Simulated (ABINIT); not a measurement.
# CsNbN2 (Fd-3m): G0W0 with ABINIT, start to end

How does a plane-wave GW calculation on CsNbN2 (Fd-3m) run from the first input to the gap?

Calculated with ABINIT 10.8.3; PBEsol and many-body steps on it, plane waves.

## Step 1: Set-up

Symmetry: Fd-3m, No. 227, cubic system. Conventional cell: a = 8.962 Å, b = 8.962 Å, c = 8.962 Å, α = 90.00°, β = 90.00°, γ = 90.00°. Nearest to Cs lie 12 N at 3.72 Å and 4 Cs at 3.88 Å and 4 Nb at 3.88 Å. Nearest to Nb lie 4 N at 1.94 Å. Nearest to N lie 2 Nb at 1.94 Å and 6 Cs at 3.72 Å. Farther neighbours and most contacts between anions are not listed.

The cell and positions are those that the Materials Project relaxed with its own functionals (PBE, PBE+U or r2SCAN), kept fixed. Spin-orbit coupling is left out unless a step names it.

## Step 2: Ground state

This step: ABINIT 10.8.3; DFT, PBEsol, plane waves, norm-conserving pseudopotentials.

The ground-state density comes first.

The input, run.abi:

```
acell 3*1.0 Angstrom
rprim 
  -0.000000000000 4.481159291200 4.481159291200
  4.481159291200 -0.000000000000 4.481159291200
  4.481159291200 4.481159291200 -0.000000000000
ntypat 3
znucl 55 41 7
natom 8
typat 1 1 2 2 3 3 3 3
xred 
  0.250000000000 0.250000000000 0.250000000000
  0.000000000000 -0.000000000000 0.000000000000
  0.750000000000 0.750000000000 0.750000000000
  0.500000000000 0.500000000000 0.500000000000
  0.625000000000 0.625000000000 0.625000000000
  0.125000000000 0.625000000000 0.625000000000
  0.625000000000 0.125000000000 0.625000000000
  0.625000000000 0.625000000000 0.125000000000
pp_dirpath "pseudos"
pseudos "Cs.upf, Nb.upf, N.upf"
ecut 37
ngkpt 4 4 4
nshiftk 1
shiftk 0 0 0
kptopt 1
chksymbreak 0
nband 40
occopt 1
tolvrs 1e-10
nstep 60
prtwf 0
optforces 0
optstress 0
indata_prefix "in"
outdata_prefix "out"
tmpdata_prefix "tmp"
```

Command:

```sh
$ OMP_NUM_THREADS=1 mpirun -n 4 abinit run.abi > log
```

Numbers of over 12 decimals in the logs are rounded to 6 here.

Log:

```text
.Version 10.8.3 of ABINIT. v10.8.2 released Aug 2026.

 Symmetries : space group Fd -3 m (#227); Bravais cF (face-center cubic)
================================================================================
 Values of the parameters that define the memory need of the present run
     intxc =       0    ionmov =       0      iscf =       7    lmnmax =       8
     lnmax =       8     mgfft =      72  mpssoang =       4    mqgrid =    3001
     natom =       8  nloc_mem =       1    nspden =       1   nspinor =       1
    nsppol =       1      nsym =      48    n1xccc =    2501    ntypat =       3
    occopt =       1   xclevel =       2
-    mband =          40        mffmem =           1         mkmem =           2
       mpw =       13116          nfft =      373248          nkpt =           8
================================================================================
  Rough estimation (10% accuracy) of disk space for files :
================================================================================

--------------------------------------------------------------------------------
------------- Echo of variables that govern the present computation ------------
--------------------------------------------------------------------------------
 -outvars: echo values of preprocessed input variables --------
            acell      1.8897261259E+00  1.8897261259E+00  1.8897261259E+00 Bohr

      chksymbreak           0
             ecut      3.70000000E+01 Hartree
-          fftalg         312

              ixc     -116133
              kpt      0.00000000E+00  0.00000000E+00  0.00000000E+00
                       2.50000000E-01  0.00000000E+00  0.00000000E+00
                       5.00000000E-01  0.00000000E+00  0.00000000E+00
                       2.50000000E-01  2.50000000E-01  0.00000000E+00
                       5.00000000E-01  2.50000000E-01  0.00000000E+00
                      -2.50000000E-01  2.50000000E-01  0.00000000E+00
                       5.00000000E-01  5.00000000E-01  0.00000000E+00
                      -2.50000000E-01  5.00000000E-01  2.50000000E-01
         kptrlatt        4    0    0      0    4    0      0    0    4
          kptrlen      4.79031683E+01
P           mkmem           2
            natom           8
            nband          40
            ngfft          72      72      72
             nkpt           8
            nstep          60
             nsym          48
           ntypat           3
              occ      2.000000  2.000000  2.000000  2.000000  2.000000  2.000000
                       2.000000  2.000000  2.000000  2.000000  2.000000  2.000000
                       2.000000  2.000000  2.000000  2.000000  2.000000  2.000000
                       2.000000  2.000000  2.000000  2.000000  2.000000  2.000000
                       2.000000  2.000000  2.000000  2.000000  2.000000  2.000000
                       2.000000  2.000000  0.000000  0.000000  0.000000  0.000000
                       0.000000  0.000000  0.000000  0.000000
        optforces           0
        optstress           0
            prtwf           0
            rprim     -0.0000000000E+00  4.4811592912E+00  4.4811592912E+00
                       4.4811592912E+00 -0.0000000000E+00  4.4811592912E+00
                       4.4811592912E+00  4.4811592912E+00 -0.0000000000E+00
          spgroup         227

           tolvrs      1.00000000E-10

             xred      2.5000000000E-01  2.5000000000E-01  2.5000000000E-01
                       0.0000000000E+00  0.0000000000E+00  0.0000000000E+00
[...]
znucl       55.00000   41.00000    7.00000

================================================================================

 chkinp: Checking input parameters for consistency.

================================================================================
== DATASET  1 ==================================================================
-   mpi_nproc: 4, omp_nthreads: 1 (-1 if OMP is not activated)

--- !DatasetInfo
iteration_state: {dtset: 1, }
dimensions: {natom: 8, nkpt: 8, mband: 40, nsppol: 1, nspinor: 1, nspden: 1, mpw: 13116, }
cutoff_energies: {ecut:  37.0, pawecutdg:  -1.0, }
electrons: {nelect:   6.40000000E+01, charge:   0.00000000E+00, occopt:   1.00000000E+00, tsmear:   1.00000000E-02, }

 Real(R)+Recip(G) space primitive vectors, cartesian coordinates (Bohr,Bohr^-1):
 R(1)=  0.0000000  8.4681638  8.4681638  G(1)= -0.0590447  0.0590447  0.0590447
 R(2)=  8.4681638  0.0000000  8.4681638  G(2)=  0.0590447 -0.0590447  0.0590447
 R(3)=  8.4681638  8.4681638  0.0000000  G(3)=  0.0590447  0.0590447 -0.0590447
 Unit cell volume ucvol=  1.2145006E+03 bohr^3
 Angles (23,13,12)=  6.00000000E+01  6.00000000E+01  6.00000000E+01 degrees

 getcut: wavevector=  0.0000  0.0000  0.0000  ngfft=  72  72  72
         ecut(hartree)=     37.000   => boxcut(ratio)=   2.19565

--- Pseudopotential description ------------------------------------------------
- Cs Generated using ONCVPSP code by D. R. Hamann
- 55.00000   9.00000  180301                  znucl, zion, pspdat
12 -116133 3 -1 2384                          pspcod,pspxc,lmax,lloc,mmax
     nproj     2     2     2     2
  pspatm : epsatm=   22.12462466
         --- l  ekb(1:nproj) -->
[...]
pspatm: atomic psp has been read  and splines computed

[...]
- N Generated using ONCVPSP code by D. R. Hamann
-  7.00000   5.00000  180301                  znucl, zion, pspdat
12 -116133 1 -1 1058                          pspcod,pspxc,lmax,lloc,mmax
     nproj     2     2     0     0
  pspatm : epsatm=    5.26508482
         --- l  ekb(1:nproj) -->
[...]
pspatm: atomic psp has been read  and splines computed

   6.18525869E+03                                ecore*ucvol(ha*bohr**3)
--------------------------------------------------------------------------------

_setup2: Arith. and geom. avg. npw (full set) are   13061.328   13061.308

================================================================================

--- !BeginCycle
iteration_state: {dtset: 1, }
solver: {iscf: 7, nstep: 60, nline: 4, wfoptalg: 0, }
tolerances: {tolvrs: 1.00E-10, }

     iter   Etot(hartree)      deltaE(h)  residm     vres2
 ETOT  1  -211.46779185291    -2.115E+02 7.661E-02 8.437E+03
 ETOT  2  -207.14423238963     4.324E+00 4.034E-02 2.998E+04
 ETOT  3  -212.76647214751    -5.622E+00 1.310E-02 5.273E+02
 ETOT  4  -212.81926756451    -5.280E-02 1.564E-02 1.578E+02
 ETOT  5  -212.84165679426    -2.239E-02 1.276E-03 2.187E+00
 ETOT  6  -212.84170145432    -4.466E-05 1.120E-03 6.288E-01
 ETOT  7  -212.84176148901    -6.003E-05 4.483E-04 3.929E-02
 ETOT  8  -212.84176550795    -4.019E-06 4.609E-04 2.763E-03
 ETOT  9  -212.84176582311    -3.152E-07 4.057E-04 7.851E-05
 ETOT 10  -212.84176583552    -1.240E-08 4.550E-04 1.539E-06
 ETOT 11  -212.84176583566    -1.471E-10 3.481E-04 2.665E-07
 ETOT 12  -212.84176583569    -2.646E-11 3.294E-04 1.535E-09
 ETOT 13  -212.84176583572    -3.260E-11 2.328E-04 1.416E-09
 ETOT 14  -212.84176583570     1.867E-11 2.044E-04 4.779E-11

 At SCF step   14       vres2   =  4.78E-11 < tolvrs=  1.00E-10 =>converged.

--- !ResultsGS
iteration_state: {dtset: 1, }
comment   : Summary of ground state results
lattice_vectors:
- [ -0.0000000,   8.4681638,   8.4681638, ]
- [  8.4681638,  -0.0000000,   8.4681638, ]
- [  8.4681638,   8.4681638,  -0.0000000, ]
lattice_lengths: [  11.97579,   11.97579,   11.97579, ]
lattice_angles: [ 60.000,  60.000,  60.000, ] # degrees, (23, 13, 12)
lattice_volume:   1.2145006E+03
convergence: {deltae:  1.867E-11, res2:  4.779E-11, residm:  2.044E-04, diffor:  0.000E+00, }
etotal    :  -2.12841766E+02
entropy   :   0.00000000E+00
fermie    :   1.83061539E-01
cartesian_stress_tensor: null
pressure_GPa: null
xred      :
- [  2.5000E-01,   2.5000E-01,   2.5000E-01, Cs]
- [  0.0000E+00,   0.0000E+00,   0.0000E+00, Cs]
- [  7.5000E-01,   7.5000E-01,   7.5000E-01, Nb]
- [  5.0000E-01,   5.0000E-01,   5.0000E-01, Nb]
- [  6.2500E-01,   6.2500E-01,   6.2500E-01,  N]
- [  1.2500E-01,   6.2500E-01,   6.2500E-01,  N]
- [  6.2500E-01,   1.2500E-01,   6.2500E-01,  N]
- [  6.2500E-01,   6.2500E-01,   1.2500E-01,  N]
cartesian_forces: null
force_length_stats: {min: null, max: null, mean: null, }

 Integrated electronic density in atomic spheres:
 ------------------------------------------------
 Atom  Sphere_radius  Integrated_density
[...]
================================================================================

 ----iterations are completed or convergence reached----

 Mean square residual over all n,k,spin=   14.185E-07; max=  20.441E-05
 reduced coordinates (array xred) for    8 atoms
[...]
0.500000000000      0.500000000000      0.500000000000
       0.625000000000      0.625000000000      0.625000000000
       0.125000000000      0.625000000000      0.625000000000
       0.625000000000      0.125000000000      0.625000000000
       0.625000000000      0.625000000000      0.125000000000
 rms dE/dt=  0.0000E+00; max dE/dt=  0.0000E+00; dE/dt below (all hartree)
    1       0.000000000000      0.000000000000      0.000000000000
    2       0.000000000000      0.000000000000      0.000000000000
    3       0.000000000000      0.000000000000      0.000000000000
    4       0.000000000000      0.000000000000      0.000000000000
    5       0.000000000000      0.000000000000      0.000000000000
    6       0.000000000000      0.000000000000      0.000000000000
    7       0.000000000000      0.000000000000      0.000000000000
    8       0.000000000000      0.000000000000      0.000000000000

 cartesian coordinates (angstrom) at end:
    1      2.240580     2.240580     2.240580
    2      0.000000     0.000000     0.000000
    3      6.721739     6.721739     6.721739
    4      4.481159     4.481159     4.481159
    5      5.601449     5.601449     5.601449
    6      5.601449     3.360869     3.360869
    7      3.360869     5.601449     3.360869
    8      3.360869     3.360869     5.601449
 length scales=  1.889726125908  1.889726125908  1.889726125908 bohr
              =  1.000000000000  1.000000000000  1.000000000000 angstroms
 prteigrs : about to open file out_EIG
 Fermi (or HOMO) energy (hartree) =   0.18306   Average Vxc (hartree)=  -0.34930
 Eigenvalues (hartree) for nkpt=   8  k points:
 kpt#   1, nband= 40, wtk=  0.01563, kpt=  0.0000  0.0000  0.0000 (reduced coord)
  -1.80812   -1.80796   -0.93781   -0.93781   -0.93781   -0.93528   -0.93528   -0.93528
  -0.61977   -0.61032   -0.28203   -0.25294   -0.25294   -0.25294   -0.14169   -0.14169
  -0.14169   -0.12250   -0.12250   -0.12250    0.05097    0.05097    0.05097    0.05369
   0.05369    0.07644    0.13857    0.13857    0.13857    0.18257    0.18257    0.18257
   0.24145    0.24145    0.27330    0.27330    0.27330    0.27588    0.36356    0.36356
 prteigrs : prtvol=0 or 1, do not print more k-points.

--- !EnergyTerms
iteration_state     : {dtset: 1, }
comment             : Components of total free energy in Hartree
kinetic             :  7.38735474953962E+01
hartree             :  5.76704582588547E+01
xc                  : -5.15606317115553E+01
Ewald energy        : -1.28779687581592E+02
psp_core            :  5.09284107833449E+00
local_psp           : -1.87716138953430E+02
non_local_psp       :  1.85778455782884E+01
total_energy        : -2.12841765835704E+02
total_energy_eV     : -5.79171949943198E+03
band_energy         : -2.21946206249456E+01

== END DATASET(S) ==============================================================
================================================================================

 -outvars: echo values of variables after computation  --------
           etotal     -2.1284176584E+02
            nband          40
             nkpt           8
          spgroup         227
 [... the other variables as echoed above ...]

 Calculation completed.
```

It took 91 s on 4 MPI ranks of Arm Neoverse V1, shared host; peak memory 0.66 GiB; 6 min of CPU time.

This step gave:

* total energy: -5791.7195 eV
* gap: 1.589 eV
* k of the valence top: 0.5, 0, 0
* k of the conduction bottom: 0, 0, 0
* least direct gap: 1.602 eV

The gap is indirect, with the least direct gap 0.013 eV higher.

(Part 1 of 3 ends here.)

[Paths, hosts, dates, memory and timing lines, banners, echoed tables and standing remarks are left out of the program output.]

[Logs are printed without paths, hosts, clocks, repeated set-up lines and the standing remarks that a program may print on its own settings, such as how far it seeks lower states.]

[Runs of the session that timed out or met a known fault of the program may be left out.]

[Hosts, paths, dates, database ids (printed as entryN), source tags and the programs' standing remarks are cut or masked in the printed files.]

[G0W0 gaps are taken among the corrected bands and points alone; a level outside them can change the order at an edge.]

[Where the unnamed code stands beside ABINIT at settings called matched, ABINIT's density can come from a denser mesh and the files from another edition; pairs whose starting gaps differed by over 0.03 eV were left out, so agreement reads better than it is.]
